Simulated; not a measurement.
## Polarisability and absorbance of two-dimensional ZnH2O2 (model structure)

A sheet has no bulk dielectric constant, so the results for ZnH2O2 (model structure) are given per area. The cell was made here by substitution or stacking, whether or not such a phase is known.

Main program and level: unnamed code; DFT, PBE, plane-wave PAW, default files, scalar-relativistic, independent-particle optical response without local fields.

**1. The structure**

The cell holds 5 atoms: 1 Zn, 2 O and 2 H. Cell: a = 2.987 Å, b = 2.987 Å, c = 31.348 Å, α = 90.0°, β = 90.0°, γ = 60.0°. All Mg replaced by Zn in a single layer of MgH2O2. Vacuum lies along c. The height across the vacuum is the one that the program set for its solve, not the one typed.

**2. Relaxation**

The structure was built or cut out here, so it is relaxed before any spectrum is computed.

This step: DFT, PBE, plane-wave PAW, default files, scalar-relativistic, relaxation.

Contents of input.yaml:

```yaml
crystal:
  lattice:
    - [2.98731104, 0.0, 0.0]
    - [1.49365552, 2.58708725, 0.0]
    - [0.0, 0.0, 19.9770838]
  atoms:
    - { symbol: Zn, position: [0.3333, 0.3333, 0.5] }
    - { symbol: O, position: [0.0, 0.0, 0.54964773] }
    - { symbol: O, position: [0.6666, 0.6666, 0.45035227] }
    - { symbol: H, position: [0.9717, 0.9717, 0.59446009] }
    - { symbol: H, position: [0.6949, 0.6949, 0.40553991] }
  periodic: [true, true, false]
kpoints:
  mp_grid: { grid: [10, 10, 1] }
scf:
  occupations: { method: fermi_dirac, width: 0.05 }
hamiltonian:
  xc: pbe
  pseudopotentials: { kind: paw }
output:
  forces: true
  stress: true
relax:
  f_tol: 0.02
  max_steps: 50
  cell: {}
```

Command:

```console
> dft run input.yaml --threads 4 --pin off --max-ram 8192MiB --backend cpu --events-out ev --progress --plain --runs-dir out
```

Numbers of over 12 decimals in the logs are rounded to 6 here.

What it wrote:

```text
Warning: crystal.periodic: the lattice vector that does not repeat stood 0.000° off the slab's normal, 19.977 Å along it as the deck builds it. The run solves the slab on a vector along the normal, 31.348 Å long, with every atom where it was (on the deck's vector they left 16.20 Å outside them, and the widest stretch free of ions among them is 0.99 Å). A fractional position that the run reports is one of the run's ce [...]
crystal.periodic: the lattice vector that does not repeat stood 0.000° off the slab's normal, 19.977 Å along it as the deck builds it. The run solves the slab on a vector along the normal, 31.348 Å long, with every atom where it was (on the deck's vector they left 16.20 Å outside them, and the widest stretch free of ions among them is 0.99 Å). A fractional position that the run reports is one of the run's cell, which [...]
Engine: dft, x86_64-unknown-linux-gnu
Pseudopotentials: kind: paw
Pseudopotential: Zn, paw, valence charge 12, recommended cutoff 420 eV (normal), Zn.paw
Pseudopotential: O, paw, valence charge 6, recommended cutoff 420 eV (normal), O.paw
Pseudopotential: H, paw, valence charge 1, recommended cutoff 420 eV (normal), H.paw
Functional definition: PBE
  parameter kappa = 0.804
  parameter beta = 0.066725
  exchange = pbe_x(kappa = kappa, mu = beta*pi^2/3)
  correlation = pbe_c(beta = beta)
Crystal: 5 atoms, lattice volume = 242.272 Å³
Basis set: ecut = 420 eV, 4581 PW (Γ), exchange–correlation on 40×40×432 points (8 copies of the dense FFT grid, shifted against one another)
Bands: 18, of which v1, the nominal top of the filled ones, is band 13 counted from 1 (12 counted from 0)
Symmetry: 4 space group operations
Space group: C2/m (ITA 12), of the structure as read, at distance tolerance 6.2e-5 Å
k-points: 31 of 100
Non-local potential: Zn, projectors of the file, l = 0: 2, l = 1: 2, l = 2: 3, l = 3: 1
Non-local potential: O, projectors of the file, l = 0: 2, l = 1: 2, l = 2: 1
Non-local potential: H, projectors of the file, l = 0: 2, l = 1: 1
PAW form: soft (Blöchl's): semilocal exchange-correlation on the pseudo side does not see the compensation charge
PAW one-centre angular grid: Zn, 590 points (default); XC on 64 Gauss nodes
PAW one-centre angular grid: O, 110 points (default); XC on 64 Gauss nodes
PAW one-centre angular grid: H, 110 points (default); XC on 64 Gauss nodes
Initial density: superposition of atomic densities (neutral atoms: chi_scale 0, normalization atom), corrected by the library's trained network
Initial wavefunctions: pseudopotential atomic-orbital guess
Functional: x = pbe(κ = 0.804, μ = 0.219515), c = pbe(β = 0.066725)
SCF iter   1: F=—  HF=-4485.422286 eV  |F-HF|=—  |Δ(HF+E_count)|=         —  Δρ=2.25e-3  dr2=1.64e-2  ethr=1.77e-3  ⟨swp⟩=7.8  Hψ=3574  notcnv=0
preconditioner: auto → Resta (q_TF=auto, 1.881 Å⁻¹)  ε∞=1.9  [insulator: Δε(μ)=2.051 eV  Ē_g=12.769 eV  σ=0.050 eV  W_gap=1.00  n_scr=18 (ndim 8)  ℏωp=12.2 eV  f_vac=0.814  D(μ)=0.00/eV (n_scr^D=0)  ε∞_Penn≈1.9  vacuum switching on, ρ_ref=1.2e-2 e/Å³]
SCF iter   2: F=—  HF=-4485.416767 eV  |F-HF|=—  |Δ(HF+E_count)|=   5.52e-3  Δρ=8.98e-4  dr2=2.43e-3  ethr=6.30e-5  ⟨swp⟩=2.7  Hψ=1400  notcnv=0  defer=24
SCF iter   3: F=—  HF=-4485.415509 eV  |F-HF|=—  |Δ(HF+E_count)|=   1.26e-3  Δρ=5.76e-4  dr2=9.74e-4  ethr=9.36e-6  ⟨swp⟩=2.4  Hψ=1058  notcnv=0  defer=24
SCF iter   4: F=—  HF=-4485.415105 eV  |F-HF|=—  |Δ(HF+E_count)|=   4.04e-4  Δρ=1.57e-4  dr2=4.35e-5  ethr=3.75e-6  ⟨swp⟩=2.5  Hψ=1060  notcnv=0  defer=24
SCF iter   5: F=—  HF=-4485.415139 eV  |F-HF|=—  |Δ(HF+E_count)|=   3.38e-5  Δρ=6.13e-5  dr2=7.50e-6  ethr=1.67e-7  ⟨swp⟩=2.7  Hψ=1120  notcnv=0  defer=28
SCF iter   6: F=—  HF=-4485.415140 eV  |F-HF|=—  |Δ(HF+E_count)|=   1.45e-6  Δρ=1.39e-5  dr2=4.81e-7  ethr=2.88e-8  ⟨swp⟩=2.5  Hψ=1053  notcnv=0  defer=28
SCF iter   7: F=-4485.415141 eV  HF=-4485.415141 eV  |F-HF|=1.74e-8  |Δ(HF+E_count)|=   6.12e-7  Δρ=2.98e-6  dr2=1.59e-8  ethr=3.85e-10  ⟨swp⟩=6.0  Hψ=2487  notcnv=0
SCF 1 converged in 7 iterations: F = -4485.415141 eV  dr2 = 1.59e-8
  greatest PAW one-centre occupation: 0.994 electrons in one spin orbital (limit 2), on the Zn atom at site 0 (counted from 0), in its partial waves of l = 2
relax step   1: F+E_penalty+E_count = -4485.41514084 eV  Δ(F+E_penalty+E_count) = +0.000e0 eV  max|allowed force component| = 3.563e0 eV/Å  Δτ_max = 0.0000 Å  P = +14.590 N/m  Ω = 242.272 Å³  fix = [c, alpha, beta]  reactions: c +0.000 N/m; alpha +0.000, beta +0.000 N/m/rad  (7 SCF iters, dr2 threshold 1.00e-7 eV, accepted)
Crystal: 5 atoms, lattice volume = 256.033 Å³
Basis set: ecut = 420 eV, 4985 PW (Γ), exchange–correlation on 40×40×432 points (8 copies of the dense FFT grid, shifted against one another)
Initial density: handed on by an earlier stage of this run
Initial wavefunctions: those handed on with the density
iter 1 solved again at ethr=9.99e-4 eV; its pass at ethr=3.10e-3 eV (dr2=2.60e-1 eV) is discarded
SCF iter   1: F=—  HF=-4486.041738 eV  |F-HF|=—  |Δ(HF+E_count)|=         —  Δρ=1.19e-2  dr2=2.61e-1  ethr=9.99e-4  ⟨swp⟩=1.2  Hψ=3503  notcnv=0
preconditioner: auto → Resta (q_TF=auto, 1.864 Å⁻¹)  ε∞=2.0  [insulator: Δε(μ)=1.569 eV  Ē_g=11.694 eV  σ=0.050 eV  W_gap=1.00  n_scr=18 (ndim 8)  ℏωp=11.8 eV  f_vac=0.812  D(μ)=0.00/eV (n_scr^D=0)  ε∞_Penn≈2.0  vacuum switching on, ρ_ref=9.9e-3 e/Å³]
SCF iter   2: F=—  HF=-4485.988241 eV  |F-HF|=—  |Δ(HF+E_count)|=   5.35e-2  Δρ=4.92e-3  dr2=2.51e-2  ethr=9.99e-4  ⟨swp⟩=3.0  Hψ=1457  notcnv=0  defer=10
SCF iter   3: F=—  HF=-4485.983300 eV  |F-HF|=—  |Δ(HF+E_count)|=   4.94e-3  Δρ=2.11e-3  dr2=3.15e-3  ethr=9.64e-5  ⟨swp⟩=2.1  Hψ=1085  notcnv=0  defer=11
SCF iter   4: F=—  HF=-4485.984102 eV  |F-HF|=—  |Δ(HF+E_count)|=   8.01e-4  Δρ=5.26e-4  dr2=3.05e-4  ethr=1.21e-5  ⟨swp⟩=2.4  Hψ=1053  notcnv=0  defer=11
SCF iter   5: F=—  HF=-4485.984124 eV  |F-HF|=—  |Δ(HF+E_count)|=   2.22e-5  Δρ=1.19e-4  dr2=2.36e-5  ethr=1.17e-6  ⟨swp⟩=2.1  Hψ=990  notcnv=0  defer=11
SCF iter   6: F=—  HF=-4485.984130 eV  |F-HF|=—  |Δ(HF+E_count)|=   5.95e-6  Δρ=3.22e-5  dr2=2.49e-6  ethr=9.08e-8  ⟨swp⟩=2.5  Hψ=952  notcnv=0  defer=11
SCF iter   7: F=-4485.984132 eV  HF=-4485.984132 eV  |F-HF|=1.83e-7  |Δ(HF+E_count)|=   2.30e-6  Δρ=6.41e-6  dr2=6.49e-8  ethr=1.92e-9  ⟨swp⟩=5.6  Hψ=2297  notcnv=0
SCF 2 converged in 7 iterations: F = -4485.984132 eV  dr2 = 6.49e-8
[...]
SCF iter   7: F=-4486.127093 eV  HF=-4486.127093 eV  |F-HF|=3.49e-8  |Δ(HF+E_count)|=   1.02e-6  Δρ=3.18e-6  dr2=1.50e-8  ethr=1.92e-9  ⟨swp⟩=5.0  Hψ=2200  notcnv=0
SCF 3 converged in 7 iterations: F = -4486.127093 eV  dr2 = 1.50e-8
relax step   3: F+E_penalty+E_count = -4486.12709261 eV  Δ(F+E_penalty+E_count) = -1.430e-1 eV  max|allowed force component| = 1.156e-1 eV/Å  Δτ_max = 0.0487 Å  P = +1.465 N/m  Ω = 271.662 Å³  energy of the carried Pulay correction = -3.033e-2 eV  fix = [c, alpha, beta]  reactions: c +0.000 N/m; alpha +0.000, beta +0.000 N/m/rad  (7 SCF iters, dr2 threshold 5.00e-7 eV, accepted)
[... from here on, the SCF cycles and remarks between the steps are left out ...]
relax step   4: F+E_penalty+E_count = -4486.13521116 eV  Δ(F+E_penalty+E_count) = -8.119e-3 eV  max|allowed force component| = 3.500e-2 eV/Å  Δτ_max = 0.0858 Å  P = -0.144 N/m  Ω = 277.536 Å³  energy of the carried Pulay correction = -3.598e-2 eV  fix = [c, alpha, beta]  reactions: c +0.000 N/m; alpha +0.000, beta +0.000 N/m/rad  (6 SCF iters, dr2 threshold 5.00e-7 eV, accepted)
relax step   5: F+E_penalty+E_count = -4486.13710275 eV  Δ(F+E_penalty+E_count) = -1.892e-3 eV  max|allowed force component| = 2.446e-2 eV/Å  Δτ_max = 0.0036 Å  P = -0.008 N/m  Ω = 276.819 Å³  energy of the carried Pulay correction = -3.530e-2 eV  fix = [c, alpha, beta]  reactions: c +0.000 N/m; alpha +0.000, beta +0.000 N/m/rad  (5 SCF iters, dr2 threshold 3.03e-7 eV, accepted)
relax step   6: F+E_penalty+E_count = -4486.13723343 eV  Δ(F+E_penalty+E_count) = -1.307e-4 eV  max|allowed force component| = 2.359e-3 eV/Å  Δτ_max = 0.0035 Å  P = +0.001 N/m  Ω = 276.795 Å³  energy of the carried Pulay correction = -3.528e-2 eV  fix = [c, alpha, beta]  reactions: c +0.000 N/m; alpha +0.000, beta +0.000 N/m/rad  (5 SCF iters, dr2 threshold 3.74e-8 eV, accepted)
relax step   7: F+E_penalty+E_count = -4486.20999861 eV  Δ(F+E_penalty+E_count) = -7.277e-2 eV  max|allowed force component| = 1.040e-2 eV/Å  Δτ_max = 0.0000 Å  P = +1.244 N/m  Ω = 276.795 Å³  fix = [c, alpha, beta]  reactions: c +0.000 N/m; alpha +0.000, beta +0.000 N/m/rad  stress off target by 1.26e0 N/m on what of the cell is left free  SCF on the basis re-selected at this cell (its energy is not comparable with the rows above)  (8 SCF iters)
relax step   8: F+E_penalty+E_count = -4486.21348379 eV  Δ(F+E_penalty+E_count) = -3.485e-3 eV  max|allowed force component| = 3.343e-3 eV/Å  Δτ_max = 0.0110 Å  P = +0.364 N/m  Ω = 282.004 Å³  energy of the carried Pulay correction = -4.964e-3 eV  fix = [c, alpha, beta]  reactions: c +0.000 N/m; alpha +0.000, beta +0.000 N/m/rad  (6 SCF iters, dr2 threshold 5.00e-7 eV, accepted)
relax step   9: F+E_penalty+E_count = -4486.21175443 eV  Δ(F+E_penalty+E_count) = +1.729e-3 eV  max|allowed force component| = 3.974e-2 eV/Å  Δτ_max = 0.0069 Å  P = +0.015 N/m  Ω = 284.428 Å³  energy of the carried Pulay correction = -7.500e-3 eV  fix = [c, alpha, beta]  reactions: c +0.000 N/m; alpha +0.000, beta +0.000 N/m/rad  (6 SCF iters, dr2 threshold 1.77e-7 eV, accepted)
relax step  10: F+E_penalty+E_count = -4486.21182245 eV  Δ(F+E_penalty+E_count) = -6.802e-5 eV  max|allowed force component| = 1.021e-2 eV/Å  Δτ_max = 0.0033 Å  P = -0.044 N/m  Ω = 284.378 Å³  energy of the carried Pulay correction = -7.446e-3 eV  fix = [c, alpha, beta]  reactions: c -0.000 N/m; alpha -0.000, beta -0.000 N/m/rad  (5 SCF iters, dr2 threshold 9.87e-8 eV, accepted)
iter 1 solved again at ethr=2.27e-7 eV; its pass at ethr=3.10e-3 eV (dr2=5.90e-5 eV) is discarded
SCF iter   1: F=—  HF=-4486.215252 eV  |F-HF|=—  |Δ(HF+E_count)|=         —  Δρ=1.90e-4  dr2=7.52e-6  ethr=2.27e-7  ⟨swp⟩=4.4  Hψ=5251  notcnv=0
preconditioner: auto → Resta (q_TF=auto, 1.831 Å⁻¹)  ε∞=1.9  [insulator: Δε(μ)=2.351 eV  Ē_g=11.761 eV  σ=0.050 eV  W_gap=1.00  n_scr=18 (ndim 8)  ℏωp=11.2 eV  f_vac=0.814  D(μ)=0.00/eV (n_scr^D=0)  ε∞_Penn≈1.9  vacuum switching on, ρ_ref=1.0e-2 e/Å³]
SCF iter   2: F=—  HF=-4486.217941 eV  |F-HF|=—  |Δ(HF+E_count)|=   2.69e-3  Δρ=9.70e-5  dr2=3.27e-6  ethr=2.89e-8  ⟨swp⟩=2.3  Hψ=1144  notcnv=0
SCF iter   3: F=—  HF=-4486.219029 eV  |F-HF|=—  |Δ(HF+E_count)|=   1.09e-3  Δρ=4.00e-5  dr2=3.45e-7  ethr=1.26e-8  ⟨swp⟩=2.0  Hψ=1011  notcnv=0
SCF iter   4: F=—  HF=-4486.219427 eV  |F-HF|=—  |Δ(HF+E_count)|=   3.98e-4  Δρ=3.34e-6  dr2=1.13e-8  ethr=1.33e-9  ⟨swp⟩=2.8  Hψ=1239  notcnv=0  defer=1
SCF iter   5: F=—  HF=-4486.219429 eV  |F-HF|=—  |Δ(HF+E_count)|=   2.85e-6  Δρ=1.37e-6  dr2=2.41e-9  ethr=4.34e-11  ⟨swp⟩=2.8  Hψ=1101  notcnv=0  defer=1
SCF iter   6: F=—  HF=-4486.219430 eV  |F-HF|=—  |Δ(HF+E_count)|=   5.01e-7  Δρ=4.40e-7  dr2=3.37e-10  ethr=9.26e-12  ⟨swp⟩=2.1  Hψ=987  notcnv=0  defer=1
SCF iter   7: F=-4486.219430 eV  HF=-4486.219430 eV  |F-HF|=7.69e-8  |Δ(HF+E_count)|=   2.09e-7  Δρ=1.25e-7  dr2=2.37e-11  ethr=1.00e-12  ⟨swp⟩=5.6  Hψ=3291  notcnv=0
SCF 11 converged in 7 iterations: F = -4486.219430 eV  dr2 = 2.37e-11
relax step  11: F+E_penalty+E_count = -4486.21943023 eV  Δ(F+E_penalty+E_count) = -7.608e-3 eV  max|allowed force component| = 1.093e-2 eV/Å  Δτ_max = 0.0000 Å  P = -0.021 N/m  Ω = 284.378 Å³  fix = [c, alpha, beta]  reactions: c -0.000 N/m; alpha -0.000, beta -0.000 N/m/rad  stress off target by 2.39e-2 N/m on what of the cell is left free  SCF on the basis re-selected at this cell (its energy is not comparable with the rows above)  (7 SCF iters)
basis re-selected at this cell: Δ(F+E_penalty+E_count) = -7.608e-3 eV, ΔP = +0.024 N/m vs the last step (what re-selecting the basis moved, of the pressure what is left beyond the Pulay correction that the steps carried, after the strain that the cell walked since its last selection, with what the two solves' SCF thresholds leave and, on support functions, any second-order correction that the steps lacked; it is no m [...]
SCF converged after 7 iterations
Free energy (F): -4486.219430 eV
Harris-Foulkes:  -4486.219430 eV  (|F-HF|=7.69e-8)
Internal energy: -4486.219430 eV  (E = F + TS)
E sigma→0 (E₀):  -4486.219430 eV
Fermi energy:    -2.750875 eV
--- Per-component energies (eV) ---
  E_band       = -252.850101
  E_kinetic    = 508.528983
  E_local      = -47857.235966  (includes V_loc(G=0)·N_el)
  E_nonlocal   = 722.173974
  E_hartree    = 23558.371130
  E_xc         = -299.978613
  E_vxc        = -259.936527  (∫ρ·V_xc dr)
  E_paw        = -2153.242560  (= ΣΔE_a)
  E_vpaw       = -483.124222  (= ΣTr[D̂ρ^β])
  E_aug_tail   = 0.001922  (compensation charges beyond the density's cutoff)
  E_ewald      = 21035.161701
  E_smearing   = -0.000000  (= −TS)
  E_closure    = -0.000000  (closes the sum)
  Σ components = -4486.219430   (vs F -4486.219430, Δ=0.00e0)
--- Forces (eV/Å), atoms counted from 1 ---
  atom   1  Zn     0.00000000     0.00000000    -0.00000000
  atom   2  O     -0.00201521    -0.00116348    -0.01092905
  atom   3  O      0.00201521     0.00116348     0.01092905
  atom   4  H      0.00127567     0.00073651    -0.00704676
  atom   5  H     -0.00127567    -0.00073651     0.00704676
  max |Σ_I F_I| component: 1.73e-18 eV/Å
--- 2D stress c σ (N/m, compression-positive) ---
       -0.019426       0.002607       0.000000
        0.002607      -0.022436       0.000000
        0.000000       0.000000      -0.000000
  P = ½ c Tr σ = -0.0209 N/m
--- Relaxed structure (9 steps of the walk, 9 accepted, 2 SCFs on fresh bases) ---
  F+E_penalty+E_count = -4486.21943023 eV   max|allowed force component| = 1.093e-2 eV/Å   (the final SCF, on the basis selected at the relaxed cell)
  cell:  # Å, volume = 284.3783 Å³
    - [3.236635, 0.000215272, 0]
    - [1.618504, 2.802900, 0]
    - [0, 0, 31.348149]
  atoms:
    - { symbol: Zn, position: [0.333300, 0.3333, 0.318633] }
    - { symbol: O, position: [2.4840031117319123e-5, 2.4840031117318963e-5, 0.351487] }
    - { symbol: O, position: [0.666575, 0.666575, 0.285779] }
    - { symbol: H, position: [0.999666, 0.999666, 0.382341] }
    - { symbol: H, position: [0.666934, 0.666934, 0.254924] }
```

Wall time 14 s (4 threads of Intel Xeon 6975P-C (Granite Rapids), shared host); peak memory 0.7 GiB.

With the open boundary the program solves in a cell lengthened to 31.3 Å along the normal; volumes below are of that cell.

The steps of the relaxation:

| step | energy less that of the first step (eV) | largest force component (eV/Å) | volume (Å³) |
| --- | --- | --- | --- |
| 1 | 0.0000 | 3.5632 | 242.27 |
| 2 | -0.5690 | 0.7023 | 256.03 |
| 3 | -0.7120 | 0.1156 | 271.66 |
| 4 | -0.7201 | 0.0350 | 277.54 |
| 5 | -0.7220 | 0.0245 | 276.82 |
| 6 | -0.7221 | 0.0024 | 276.80 |
| 7* | -0.7949 | 0.0104 | 276.80 |
| 8 | -0.7983 | 0.0033 | 282.00 |
| 9 | -0.7966 | 0.0397 | 284.43 |
| 10 | -0.7967 | 0.0102 | 284.38 |
| 11* | -0.8043 | 0.0109 | 284.38 |

Relaxation steps marked * repeat the geometry before them on a plane-wave basis chosen anew for their cell, so energy and pressure can jump there.

The run keeps the 4 symmetry operations that it works with, so distortions that break them were not tested.

| cell as run | before | after | change |
| --- | --- | --- | --- |
| a (Å) | 2.987 | 3.237 | +8.3 % |
| b (Å) | 2.987 | 3.237 | +8.3 % |

The atoms that moved most (Å, along periodic axes as changes of fractional coordinates times the final cell, across vacuum about the mean position):

| atom | dx | dy | dz | length |
| --- | --- | --- | --- | --- |
| H4 | 0.136 | 0.078 | 0.110 | 0.192 |
| H5 | -0.136 | -0.078 | -0.110 | 0.192 |
| O2 | 0.000 | 0.000 | 0.038 | 0.038 |
| O3 | 0.000 | 0.000 | -0.038 | 0.038 |

The relaxed structure:

```xyz
5
Lattice="3.2366 0.0002 0.0000 1.6185 2.8029 0.0000 0.0000 0.0000 31.3481" Properties=species:S:1:pos:R:3
Zn    1.6182    0.9343    9.9885
O     0.0001    0.0001   11.0185
O     3.2363    1.8685    8.9586
H     4.8535    2.8022   11.9857
H     3.2381    1.8695    7.9914
```

The relaxation ends with a largest force component of 0.011 eV/Å.

(Continued in part 2 of 2.)

[Logs are printed without paths, hosts, clocks, repeated set-up lines and the standing remarks that a program may print on its own settings, such as how far it seeks lower states.]

[Hosts, paths, dates, database ids (printed as entryN), source tags and the programs' standing remarks are cut or masked in the printed files.]
